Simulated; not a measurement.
# HfO2: what the settings do to the optical spectrum, part 2 of 2

How far do the settings move the optical read-outs of HfO2? The cell comes from an older database entry, whose edges can differ from later determinations, mostly by under a per cent.

DFT, PBE, plane-wave PAW, default files, scalar-relativistic, independent-particle optical response without local fields.

So far. Step 4 (Functional LDA): ε∞ goes from 5.06 to 5.23, the least direct gap goes from 4.25 to 4.06 eV, the onset goes from 4.64 to 4.45 eV and the main peak goes from 7.33 to 7.19 eV, at about the same cost. Step 5 (Functional PBEsol): ε∞ goes from 5.06 to 5.17, the least direct gap goes from 4.25 to 4.14 eV, the onset goes from 4.64 to 4.53 eV and the main peak goes from 7.33 to 7.25 eV, at about the same cost.

## 6. Spin-orbit coupling (continued)

Level of this step: DFT, PBE, plane-wave PAW, default files, with spin-orbit coupling, independent-particle optical response without local fields.

The Im ε, E ∥ x has structure finer than the step of the table below, so its rows give means over 0.25 eV, whole bins alone (the curve runs from 0 to 12 eV). Peaks (eV: height): base run 5.900: 6.90, 7.350: 7.11, 9.800: 6.97; spin-orbit coupling 5.900: 6.87, 7.000: 6.81, 9.850: 6.77.

The runs together, line E ∥ x. Table of Im ε, E ∥ x by photon energy; means over each step:

| photon energy (eV) | base run | spin-orbit coupling |
| --- | --- | --- |
| 4.00 | 0 | 7.0e-6 |
| 4.25 | 0.00174 | 0.00214 |
| 4.50 | 0.0381 | 0.0443 |
| 4.75 | 0.329 | 0.370 |
| 5.00 | 1.20 | 1.27 |
| 5.25 | 2.18 | 2.36 |
| 5.50 | 4.73 | 4.82 |
| 5.75 | 5.91 | 5.94 |
| 6.00 | 6.35 | 6.29 |
| 6.25 | 5.51 | 5.57 |
| 6.50 | 5.19 | 5.24 |
| 6.75 | 5.69 | 5.87 |
| 7.00 | 6.68 | 6.67 |
| 7.25 | 7.02 | 6.62 |
| 7.50 | 6.68 | 6.50 |
| 7.75 | 6.19 | 6.09 |
| 8.00 | 6.12 | 6.10 |
| 8.25 | 5.98 | 5.88 |
| 8.50 | 5.82 | 5.76 |
| 8.75 | 6.08 | 5.96 |
| 9.00 | 6.64 | 6.45 |
| 9.25 | 6.30 | 6.31 |
| 9.50 | 6.19 | 6.08 |
| 9.75 | 6.87 | 6.64 |
| 10.00 | 6.68 | 6.66 |
| 10.25 | 6.45 | 6.46 |
| 10.50 | 6.31 | 6.28 |
| 10.75 | 5.58 | 5.64 |
| 11.00 | 4.72 | 4.79 |
| 11.25 | 4.37 | 4.42 |
| 11.50 | 3.81 | 3.87 |
| 11.75 | 3.43 | 3.48 |

ε∞ stays at 5.06, the least direct gap hardly moves (4.247 to 4.243 eV), the onset goes from 4.64 to 4.62 eV and the main peak, at 7.33 eV before, now lies at 5.91 eV, at 15 times the base run's time.

## 7. Static response with local fields, r2SCAN

Perturbation theory gives the static response with local fields and the functional's kernel, and it needs no empty bands.

This step: DFT, r2SCAN, plane-wave PAW, default files, scalar-relativistic, static field response by perturbation theory with local fields.

Input file input.yaml:

```yaml
crystal:
  lattice:
    - [5.118, 0.0, 0.0]
    - [0.0, 5.1857, 0.0]
    - [-0.8586630598, 0.0, 5.2138671406]
  atoms:
    - { symbol: Hf, position: [0.2755, 0.4603, 0.708] }
    - { symbol: Hf, position: [0.7245, 0.9603, 0.792] }
    - { symbol: Hf, position: [0.7245, 0.5397, 0.292] }
    - { symbol: Hf, position: [0.2755, 0.0397, 0.208] }
    - { symbol: O, position: [0.0742, 0.1684, 0.8467] }
    - { symbol: O, position: [0.9258, 0.6684, 0.6533] }
    - { symbol: O, position: [0.9258, 0.8316, 0.1533] }
    - { symbol: O, position: [0.0742, 0.3316, 0.3467] }
    - { symbol: O, position: [0.4487, 0.7419, 0.9801] }
    - { symbol: O, position: [0.5513, 0.2419, 0.5199] }
    - { symbol: O, position: [0.5513, 0.2581, 0.0199] }
    - { symbol: O, position: [0.4487, 0.7581, 0.4801] }
kpoints:
  mp_grid: { grid: [4, 4, 4] }
scf:
  occupations: { method: fixed }
hamiltonian:
  xc: r2scan
  pseudopotentials: { kind: paw }
dielectric: {}
```

Run with:

```
$ dft run input.yaml --threads 8 --pin off --max-ram 16384MiB --backend cpu --events-out ev --progress --plain --runs-dir out
```

Numbers of over 12 decimals in the logs are rounded to 6 here.

The program printed:

```text
[...]
Crystal: 12 atoms, lattice volume = 138.378 Å³
Basis set: ecut = 500 eV, 3541 PW (Γ), exchange–correlation on 160×160×160 points (64 copies of the dense FFT grid, shifted against one another)
Bands: 92, of which v1, the nominal top of the filled ones, is band 76 counted from 1 (75 counted from 0)
[...]
k-points: 36 of 64 (irreducible under 1 space group operation, time reversal used)
[...]
SCF 1 converged in 11 iterations: F = -67505.709840 eV  dr2 = 6.82e-12
[...]
DFPT response loops at Γ: preconditioner auto → none (the input reference at scf.mixing.eps_inf says where Resta's filter doesn't serve); β = 0.50; Broyden in place of MSR1
[...]
Bands: 77, of which v1, the nominal top of the filled ones, is band 76 counted from 1 (75 counted from 0)
k-points: 54 of 216
[...]
SCF 1 converged in 5 iterations: F = -67505.470606 eV  dr2 = 5.57e-8
[...]
SCF converged after 11 iterations
Free energy (F): -67505.709840 eV
[...]
Fermi energy:    13.733666 eV
[...]
ε∞ (high-frequency dielectric tensor):
[...]
solved inside a basis spanned on kpoints, on 6×6×6 k-points, taken by the longest dipole's decay: ε∞ is read to err by 1.5e-2, Z* by 1.5e-1 e (field_mesh: kpoints solves on kpoints); Z* is corrected for what the basis lacks
```

Elapsed: 4.1 min, on 8 threads of Arm Neoverse V1, shared host; peak memory 3.5 GiB.

Numbers from this step:

| Item | Value |
| --- | --- |
| electronic dielectric constant ε∞, mean over x, y and z (by symmetry where fewer were run) | 4.537 |

ε∞ with local fields:

```
4.60 0.00 0.13
0.00 4.63 0.00
0.13 0.00 4.38
```

Diagonal elements. Born, by row:

| atom | Z*xx (e) | Z*yy (e) | Z*zz (e) |
| --- | --- | --- | --- |
| Hf1 | 5.276 | 5.322 | 4.85 |
| Hf2 | 5.276 | 5.322 | 4.85 |
| Hf3 | 5.276 | 5.322 | 4.85 |
| Hf4 | 5.276 | 5.322 | 4.85 |
| O5 | -2.898 | -2.59 | -2.294 |
| O6 | -2.898 | -2.59 | -2.294 |
| O7 | -2.898 | -2.59 | -2.294 |
| O8 | -2.898 | -2.59 | -2.294 |
| O9 | -2.377 | -2.732 | -2.556 |
| O10 | -2.377 | -2.732 | -2.556 |
| O11 | -2.377 | -2.732 | -2.556 |
| O12 | -2.377 | -2.732 | -2.556 |

The principal values of the ε∞ with local fields are 4.32, 4.63 and 4.65.

## 8. The ladder

Missteps, static runs and runs along another axis are left out of this table.

Times are for 8 threads of Arm Neoverse V1, shared host. The series side by side:

| no. | run | main peak of Im epsilon, first axis (eV) | electronic dielectric constant ε∞, mean over x, y and z (by symmetry where fewer were run) | least direct gap on the mesh (eV) | absorption onset, first axis (α over 10⁴ cm⁻¹, or the direct gap if that lies higher) (eV) | time | memory (GiB) |
| --- | --- | --- | --- | --- | --- | --- | --- |
| 1 | spectrum | 7.332 | 5.058 | 4.247 | 4.639 | 78 s | 3.2 |
| 2 | functional r2SCAN | 10.41 | 4.614 | 4.753 | 5.153 | 1.9 min | 3.8 |
| 3 | functional LDA | 7.186 | 5.234 | 4.059 | 4.451 | 78 s | 3.2 |
| 4 | functional PBEsol | 7.249 | 5.173 | 4.141 | 4.533 | 79 s | 3.1 |
| 5 | spin-orbit coupling | 5.907 | 5.055 | 4.243 | 4.624 | 19 min | 7.4 |

## 9. Results

| Quantity | Value |
| --- | --- |
| electronic dielectric constant ε∞, mean over x, y and z (by symmetry where fewer were run) (independent particles) | 5.06 |
| absorption onset, first axis (α over 10⁴ cm⁻¹, or the direct gap if that lies higher) | 4.64 eV |
| main peak of Im epsilon, first axis | 7.33 eV |
| electronic dielectric constant ε∞, mean over x, y and z (by symmetry where fewer were run) (static response with local fields, r2SCAN) | 4.54 |

ε∞ moves most in “functional r2SCAN” (-9 %), “functional LDA” (+3 %) and “functional PBEsol” (+2 %). It changes by under 1 % in “spin-orbit coupling”. The absorption coefficient passes 10⁴ cm⁻¹ at 4.64 eV, in the ultraviolet, so the visible is passed. In the base spectrum excitons and phonon-assisted transitions are missing, and so are local fields; PBE gaps are as a rule too small, which pulls the onset down and ε∞ up. In the base run ε includes the program's bounded estimate of what the bands above those summed add. Spin-orbit coupling is left out of the base run although heavy atoms are present.

[Logs are printed without paths, hosts, clocks, repeated set-up lines and the standing remarks that a program may print on its own settings, such as how far it seeks lower states.]

[Hosts, paths, dates, database ids (printed as entryN), source tags and the programs' standing remarks are cut or masked in the printed files.]
